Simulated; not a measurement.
# The substitutional impurity Ge_Si in Si3N4 (P6_3/m) at charge +1, part 2 of 2

Aim: the structure, spin and electronic states of Ge_Si in Si3N4 (P6_3/m) with charge +1. The model is a cell of 126 host atoms with 1 Si taken out and 1 Ge put in.

Plane-wave PAW DFT, PBEsol; relaxation and single points of a defect supercell at fixed charge in a uniform background.

So far: Starting point; Relaxing the atoms, PBEsol.

**3. Levels and charges at this geometry**

Level of this step: plane-wave PAW DFT, PBEsol; single point of a charged defect supercell on the structure relaxed with PBEsol; PAW set soft_1.

The relaxed structure is kept and the sampling changed to a 2×2×2 shifted mesh. This run also reports how far each state near the gap is spread, and the spin density at the nuclei.

The sampling is now a 2×2×2 shifted mesh.

Input file qp1_M1.point/input.yaml:

```yaml
crystal:
  checkpoint: "../qp1_M1.relax.run"
  host: checkpoint
total_charge: 1
basis:
  ecutwfc: 420
  xc_grid: 2
hamiltonian:
  xc: pbesol
  pseudopotentials: { kind: paw, paw: { folder: soft_1 }, xc_functional: pbe }
kpoints:
  mp_grid: { grid: [2, 2, 2], shift: [0.5, 0.5, 0.5] }
magnetization:
  spin_polarized: true
  initial_magnetization: 1
  spin_locking: { lock_magnetization: hard }
scf:
  occupations: { method: fermi_dirac, width: 0.01 }
  max_iter: 80
output:
  forces: true
  eigenvalues: true
  charged_corrections:
    epsilon: [4.29, 4.29, 4.37]
    static_epsilon: [8.29, 8.29, 8.25]
    defect_position: [0.352834, 0.473222, 0.583333]
  eigenstates: { localisation: true }
  populations: true
  efg: {}
  band_densities: [{ bands: [v1, v1] }, { bands: [c1, c1] }]
  write_density: true
  write_potential: true
  volumetric_format: npy
checkpoint:
  read: "../qp1_M1.relax.run"
  write: "../qp1_M1.point.run"
  compress: false
  write_wavefunctions: false
  write_every: 100000
```

The run is started by

```bash
dft run input.yaml --threads 8 --pin off --max-ram 22609MiB --backend cpu --events-out ev --progress --plain --runs-dir out
```

Numbers of over 12 decimals in the logs are rounded to 6 here.

What it wrote:

```text
[...]
crystal.checkpoint: the structure is that of <dir>, a `relax` run, at its step 5: its result, under pbesol at a charge of 1 e; 126 atoms read, 0 with a starting moment; crystal.structure_sha256 for this input is
[...]
Crystal: 126 atoms, lattice volume = 1318.628 Å³
Basis set: ecut = 420 eV, 25805 PW (Γ), exchange–correlation on 180×180×120 points (8 copies of the dense FFT grid, shifted against one another)
Bands: 419, of which v1, the nominal top of the filled ones, is band 293 counted from 1 (292 counted from 0)
Symmetry: 1 space group operations
[...]
k-points: 4 of 8 (time reversal used)
[...]
Stability of the state it starts from, as read at its close in the collinear treatment: not read negative (Ritz values of 1 − χ₀K, real part plus size of imaginary part, from 1.1 to 1.3, by its mixing steps under no symmetry); [...]
Starting moments: Σ|m| = 1 μB on 126 of 126 sites; this step starts from the density that it was given
[...]
iter 1 solved again at ethr=4.43e-6 eV; its pass at ethr=3.10e-3 eV (dr2=2.59e-2 eV) is discarded
[...]
SCF iter   9: F=-64601.858630 eV  HF=-64601.858630 eV  |F-HF|=7.71e-10  |Δ(HF+E_count)|=   2.35e-8  Δρ=3.61e-7 (↑3.32e-7 ↓3.61e-7)  dr2=9.10e-9  dr2_m=1.15e-10  M=1.000 μB ∫|m|=1.093 μB  ethr=4.05e-12  ⟨swp⟩=7.2  Hψ=16745  notcnv=0
SCF 1 converged in 9 iterations: F = -64601.858630 eV  dr2 = 9.10e-9
[...]
SCF converged after 9 iterations
[...]
Magnetization: 1.0000 μB (293.0000 up, 292.0000 down)
Absolute magnetization: 1.0938 μB (∫|ρ↑−ρ↓|, with the PAW one-centre terms)
[...]
Per-site moments (μB) at R_I (Å): [(-0.000192706, 0.714886), (-0.000185742, 0.709538), (-0.000196901, 0.714545), [... 123 left out ...]
Free energy (F): -64601.858630 eV
[...]
Internal energy: -64601.857097 eV  (E = F + TS)
E sigma→0 (E₀):  -64601.857864 eV
Entropy (-TS):   -0.001534 eV (-0.012 meV/atom)
Fermi energy:    8.001345 (↑ 10.327791, ↓ 7.990254) eV
[...]
--- Forces (eV/Å), atoms counted from 1 ---
  atom   1  Si     0.04997718    -0.07134371     0.00075289
  atom   2  Si     0.06494497    -0.08469956     0.00163159
  [... 41 atoms left out ...]
  atom  44  Ge     0.05937946    -0.08235961    -0.00598804
  [... 7 atoms left out ...]
  atom  52  Si     0.00015368     0.07392169     0.00050515
  [... 3 atoms left out ...]
  atom  56  Si    -0.07536982    -0.05348035    -0.00437747
  [... 5 atoms left out ...]
  atom  62  N     -0.00253513     0.01024201     0.00286218
  [... 4 atoms left out ...]
  atom  67  N     -0.00720032     0.01959145     0.00215335
  [... 3 atoms left out ...]
  atom  71  N     -0.01298006     0.02173420     0.00140301
  [... 11 atoms left out ...]
  atom  83  N      0.00910090    -0.00051566    -0.00137605
  [... 2 atoms left out ...]
  atom  86  Si     0.06790883    -0.08780815    -0.00021579
  [... 26 atoms left out ...]
  atom 113  N     -0.01000972     0.01901332     0.00534012
  [... 13 atoms left out ...]
  max |Σ_I F_I| component: 5.55e-6 eV/Å
--- PAW observables at the nuclei: V_zz in 10²¹ V/m², potentials from the cell's mean, atoms counted from 1 ---
  [... 2 lines on atoms farther from the defect left out ...]
  atom   2  Si V_zz =    +0.858927   η = 0.3942   by run symmetry: allowed
            electrostatic potential = -1359.832104 V   contact ρ = 12820.554390 e/Å³   contact ρ_s (e/Å³): all electrons -0.017123, valence -0.017144
  [... 82 lines on atoms farther from the defect left out ...]
  atom  44  Ge V_zz =    +2.601241   η = 0.3735   by run symmetry: allowed
[...]
atom  52  Si V_zz =    +0.749997   η = 0.5834   by run symmetry: allowed
[...]
atom  56  Si V_zz =    +1.131749   η = 0.1629   by run symmetry: allowed
[...]
atom  62  N  V_zz =    -5.282068   η = 0.4252   by run symmetry: allowed
[...]
atom  67  N  V_zz =    -5.396338   η = 0.3005   by run symmetry: allowed
[...]
atom  71  N  V_zz =    -5.434353   η = 0.4635   by run symmetry: allowed
[...]
atom  83  N  V_zz =    -4.534752   η = 0.0685   by run symmetry: allowed
[...]
atom  86  Si V_zz =    +0.856852   η = 0.3906   by run symmetry: allowed
[...]
atom 113  N  V_zz =    -5.432349   η = 0.4608   by run symmetry: allowed
[...]
F Makov-Payne    = n/a  (the rows are of the electrons' constant alone; dft place-levels tells what screens the charge)
[...]
--- Band table (eV; the first three rows and the last of 8) ---
[...]
[... further k-points left out ...]
--- Löwdin populations: 126 sites ---
  site symbol       q [e]    m [muB]
     0     Si      2.6380    -0.0016
     1     Si      2.6399    -0.0017
  [... 41 atoms left out ...]
    43     Ge     12.8207    -0.0021
  [... 7 atoms left out ...]
    51     Si      2.6392    -0.0016
  [... 3 atoms left out ...]
    55     Si      2.6396    -0.0016
  [... 5 atoms left out ...]
    61      N      5.8595     0.0273
  [... 4 atoms left out ...]
    66      N      5.8611     0.0143
  [... 3 atoms left out ...]
    70      N      5.8546     0.0140
  [... 11 atoms left out ...]
    82      N      5.8932     0.0116
  [... 2 atoms left out ...]
    85     Si      2.6399    -0.0017
  [... 26 atoms left out ...]
   112      N      5.8546     0.0139
  [... 13 atoms left out ...]
  spilling = 0.013728 (of n_electrons = 585.000000)
--- Band densities, each state counted as filled ---
  window                                       electrons  max residual (eV)  cut levels
  bands: [v1, v1]                    1.000000 + 1.000000             1.1e-6           0
  bands: [c1, c1]                    1.000000 + 1.000000             2.7e-4           0
```

The job ended after 5.7 min (8 threads of Arm Neoverse V2, shared host; peak memory 17 GiB; 40 min of CPU time).

Reading the cycles: dr2 is the Hartree energy of the density residual (eV), the measure of convergence; HF is the Harris–Foulkes estimate of the energy, which meets the free energy F at convergence.

Under PBEsol at a 2×2×2 shifted mesh the largest force component on this structure is 0.09 eV/Å.

States next to the filling edge at the first k-point, on the run's own zero (eigenstates.tsv). The participation number counts the atoms that a state is spread over, of 126; bands count from 0.

```tsv
spin	band	energy (eV)	occupation	participation	largest share on	share
down	287	7.665	1.00	57.4	N62	0.05
down	288	7.674	1.00	62.0	N30	0.03
down	289	7.835	1.00	28.5	N103	0.06
down	290	7.841	1.00	26.0	N62	0.09
down	291	7.892	1.00	79.6	N67	0.02
down	292	7.957	0.96	53.9	N62	0.04
down	293	12.653	0.00	52.4	Ge44	0.09
down	294	12.751	0.00	109.7	Si98	0.02
down	295	12.774	0.00	111.7	Si2	0.02
down	296	12.931	0.00	72.5	Ge44	0.06
down	297	13.039	0.00	94.0	Si9	0.02
up	287	7.631	1.00	59.4	N62	0.04
up	288	7.641	1.00	62.0	N30	0.03
up	289	7.793	1.00	29.1	N103	0.06
up	290	7.797	1.00	26.6	N62	0.09
up	291	7.857	1.00	80.0	N67	0.02
up	292	7.916	1.00	56.0	N62	0.04
up	293	12.649	0.00	51.8	Ge44	0.09
up	294	12.748	0.00	109.4	Si98	0.02
up	295	12.771	0.00	111.5	Si2	0.02
up	296	12.927	0.00	72.6	Ge44	0.06
up	297	13.036	0.00	93.9	Si9	0.02
```

Valence electrons by atom (Löwdin), nearest atoms first, with the excess over far atoms of the same element, which can also hold differences between inequivalent host sites (the log counts sites from 0):

```tsv
atom	distance from the centre (Å)	electrons	excess
Ge44	0.02	12.821	-
N67	1.81	5.861	-0.035
N62	1.82	5.859	-0.036
N71	1.83	5.855	-0.041
N113	1.83	5.855	-0.041
Si2	2.93	2.640	0.002
Si86	2.93	2.640	0.002
Si52	3.04	2.639	0.001
```

The atoms' spheres hold 0.73 of the 1 μB, none over 0.02 μB.

Contact couplings A = (2/3) μ0 ge μB gN μN ρs / (2S h), for each element's most abundant magnetic isotope:

```tsv
atom	isotope	distance from the centre (Å)	contact spin density (e/Å³)	A (MHz)
Si52	29Si	3.04	-0.0178	2.3
Si18	29Si	6.22	-0.0178	2.3
Si7	29Si	5.13	-0.0176	2.3
Si2	29Si	2.93	-0.0171	2.3
Si86	29Si	2.93	-0.0171	2.2
Si60	29Si	4.67	-0.0169	2.2
Si102	29Si	4.67	-0.0169	2.2
Si6	29Si	7.12	-0.0169	2.2
Si3	29Si	8.16	-0.0165	2.2
Si87	29Si	8.16	-0.0165	2.2
```

Spin density in the ab plane at fractional z = 0.583, through the centre, with atoms of Si and Ge and N within 0.45 Å of it.

Values in units of 1e-2 e/Å³, 13 rows by 16 columns, each cell a mean:
```
0.0 0.0 0.0 0.0 0.0 0.0 0.0 0.0 0.0 0.0 0.2 0.0 0.0 0.0 0.0 0.0
0.0 0.0 0.0 0.0 0.1 0.0 0.0 0.0 0.0 0.0 0.0 0.0 0.0 0.0 0.2 0.1
0.0 0.0 0.0 0.7 0.7 0.0 0.0 0.0 0.2 0.6 0.1 0.0 0.0 0.2 0.8 0.1
0.1 0.0 0.0 0.2 0.3 0.0 0.0 0.2 0.6 0.2 0.0 0.0 0.0 0.4 0.2 0.0
0.3 0.0 0.0 0.0 0.0 0.0 0.0 0.0 0.0 0.0 0.0 0.0 0.0 0.0 0.0 0.2
0.0 0.0 0.0 0.0 0.1 0.0 0.0 0.0 0.0 0.0 0.0 0.0 0.0 0.0 0.0 0.0
0.0 0.0 0.0 0.8 0.3 0.0 0.0 0.0 0.2 0.6 0.1 0.0 0.0 0.0 0.2 0.1
0.0 0.0 0.4 0.7 0.0 0.0 0.0 0.0 0.2 0.7 0.1 0.0 0.1 0.9 0.7 0.1
0.0 0.0 0.0 0.0 0.0 0.6 0.0 0.0 0.0 0.0 0.0 0.0 0.0 0.1 0.0 0.0
0.0 0.0 0.0 0.0 0.0 0.1 0.0 0.0 0.0 0.0 0.0 0.0 0.0 0.0 0.0 0.0
0.0 0.0 0.0 0.0 0.1 0.0 0.0 0.0 0.2 0.5 0.0 0.0 0.0 0.0 0.4 0.1
0.0 0.0 0.3 0.7 0.4 0.0 0.0 0.0 0.8 0.2 0.0 0.0 0.0 0.1 1.1 0.4
0.0 0.0 0.3 0.1 0.0 0.0 0.0 0.1 0.2 0.0 0.2 0.1 0.0 0.0 0.1 0.0
```
Columns run along a (13.2 Å), rows up along b (13.2 Å). Atoms in or near the plane, at fractional coordinates: Si at (0.02, 0.81), Ge at (0.35, 0.47), Si at (0.69, 0.14), Si at (0.19, 0.21), Si at (0.53, 0.88), Si at (0.86, 0.55), Si at (0.12, 0.65), Si at (0.46, 0.31), Si at (0.79, 0.98), N at (0.00, 0.67), N at (0.33, 0.33), N at (0.67, 0.00), N at (0.21, 0.45), N at (0.55, 0.12) and more.

Electrostatic potential energy in the ab plane at fractional z = 0.583, through the centre, with atoms of Si and Ge and N within 0.45 Å of it. With pseudopotentials it is smooth inside the atoms' cores, unlike the true potential.

Ten even steps from '0' (-38 eV) to '9' (14 eV), each cell a mean:
```
9999999999999999999887621362462589999
9999999999999999986423677863236899999
8767899999998999852542689987789999999
3224899997678999732336899999999976686
5526899730169999865544799999988400352
2368998401599999996101799999987213652
4478765668999999995226999999999889876
0154332689999999998889999999999999861
2543633799999999999999999999999987740
8742358999999999999999999999997432477
9877889999998766789999998899873462589
9999999866875444689997678999852335899
9999985102645555899840059999875543699
9999872026644458998510489999998200599
9999997898865578865668999999997225899
9999999999840046332489999999999888999
9999999887510352552689999999999999999
9999986334667852246899999999999999999
8999843533799887789999999866789999999
9998623337999999999876785322689998668
9998755445899999987300543633799961038
9999984003899999985114632347899720279
9999983137999999998789875458865567999
9999998889999999999999850026332279999
```
Columns run along a (13.2 Å; values clipped at the 3rd and 97th percentile), rows up along b (13.2 Å). Atoms in or near the plane, at fractional coordinates: Si at (0.02, 0.81), Ge at (0.35, 0.47), Si at (0.69, 0.14), Si at (0.19, 0.21), Si at (0.53, 0.88), Si at (0.86, 0.55), Si at (0.12, 0.65), Si at (0.46, 0.31), Si at (0.79, 0.98), N at (0.00, 0.67), N at (0.33, 0.33), N at (0.67, 0.00), N at (0.21, 0.45), N at (0.55, 0.12) and more.

Valence density in the ab plane at fractional z = 0.583, through the centre, with atoms of Si and Ge and N within 0.45 Å of it. It is the smooth field of the valence electrons, not physical close to the nuclei.

Values in e/Å³, 13 rows by 16 columns, each cell a mean:
```
 0  0  0  0  0  0  0  0  0  1  2  1  0  0  0  0
 0  0  0  0  0  0  0  0  0  0  0  0  0  0  0  0
 0  0  0  2  2  0  0  0  2  2  0  0  0  1  3  1
 2  1  1  1  0  0  0  0  2  1  0  0  0  1  1  1
 2  0  0  0  0  0  0  0  0  0  0  0  0  0  0  2
 0  0  0  0  0  0  0  0  0  0  0  0  0  0  0  0
 0  0  0  2  1 12  6  0  1  2  1  0  0  1  1  0
 0  0  1  2  1  4  1  0  2  2  0  0  0  2  2  0
 0  0  0  0  1  3  1  0  0  0  0  0  0  1  0  0
 0  0  0  0  1  1  0  0  0  0  0  0  0  0  0  0
 0  0  0  0  0  0  0  0  1  1  0  0  0  0  1  1
 0  0  1  3  1  0  0  0  3  2  0  0  0  1  3  1
 0  0  1  1  0  0  0  0  0  0  2  2  0  1  0  0
```
Columns run along a (13.2 Å), rows up along b (13.2 Å). Atoms in or near the plane, at fractional coordinates: Si at (0.02, 0.81), Ge at (0.35, 0.47), Si at (0.69, 0.14), Si at (0.19, 0.21), Si at (0.53, 0.88), Si at (0.86, 0.55), Si at (0.12, 0.65), Si at (0.46, 0.31), Si at (0.79, 0.98), N at (0.00, 0.67), N at (0.33, 0.33), N at (0.67, 0.00), N at (0.21, 0.45), N at (0.55, 0.12) and more.

From the caveats of place-levels on the PBEsol run of this state at a 2×2×2 shifted mesh, each cut to its opening words:

- charge +1 (1 μB): it parts from the run at its places by a charge that spreads by about 4.2 Å along one vector (1.5 Å or more is wide), by its potential at epsilon [4.29, 4.29, [...]
- charge +1 (1 μB): a band-filling correction moves a carrier to the host's band edge, which changes its energy by -0.280 eV
- charge +1 (1 μB): its moments are held at its close (magnetization.spin_locking), by a field of 0.011 eV a Bohr magneton, and its energy and levels are of the state that this [...]

**4. Outcome**

| Quantity | Value |
| --- | --- |
| charge | +1 |
| total moment | 1.00 μB, locked in the input |
| energy gained in the first finished relaxation of this state as set up | 5.50 eV, from the randomly displaced start |
| largest displacement from the ideal sites | 0.09 Å |
| neighbours of Ge44 | N 1.82, N 1.82, N 1.82, N 1.83, Si 2.93, Si 2.93 Å |
| move of Ge44 off its site | 0.02 Å |
| states at the filling edge | highest filled above lowest empty |

What this shows: At charge +1 the cell relaxes by 5.50 eV from its start (a figure that depends in part on that start) in its first finished relaxation; after the last one (PBEsol) atoms stand up to 0.09 Å from the ideal sites. place-levels (PBEsol) holds charge +1 at 1 μB, and puts (+1/0) at 0.00 eV (with band filling) above the valence top, with a gap of 4.19 eV. The energy fell by 5.495 eV from the randomly displaced start; against the sites as typed, N71 ends farthest off, by 0.09 Å, once the mean shift is taken out. Against a neutral run at the same places, place-levels reads the difference in charge as wide (4.22 Å where it is widest against the cell, wide from 1.51 Å); the carrier so read can be that of either run. Under PBEsol at a 2×2×2 shifted mesh, the highest filled level lies above the lowest empty one, over k-points or spin channels, under a smearing of 0.01 eV. Under PBEsol at a 2×2×2 shifted mesh, the place-levels run that reads this state adds a band-filling term of -0.28 eV, which it does where it finds carriers beyond a band edge of the host. Under PBEsol the spin or a carrier reads as spread out; as far as it is, those hyperfine couplings shrink as the cell grows and aren't those of a centre alone. What this leaves open: the images are only 8.7 Å apart; PBEsol makes the gap too small and tends to spread out bound carriers.

[Logs are printed without paths, hosts, clocks, repeated set-up lines and the standing remarks that a program may print on its own settings, such as how far it seeks lower states.]

[Hosts, paths, dates, database ids (printed as entryN), source tags and the programs' standing remarks are cut or masked in the printed files.]

[A defect's name tells the site on which it was built; relaxed atoms can leave that site.]

[For some hosts the program warned that the k-mesh of the response run may be too coarse for force constants and the static dielectric constant; such warnings are not shown here.]
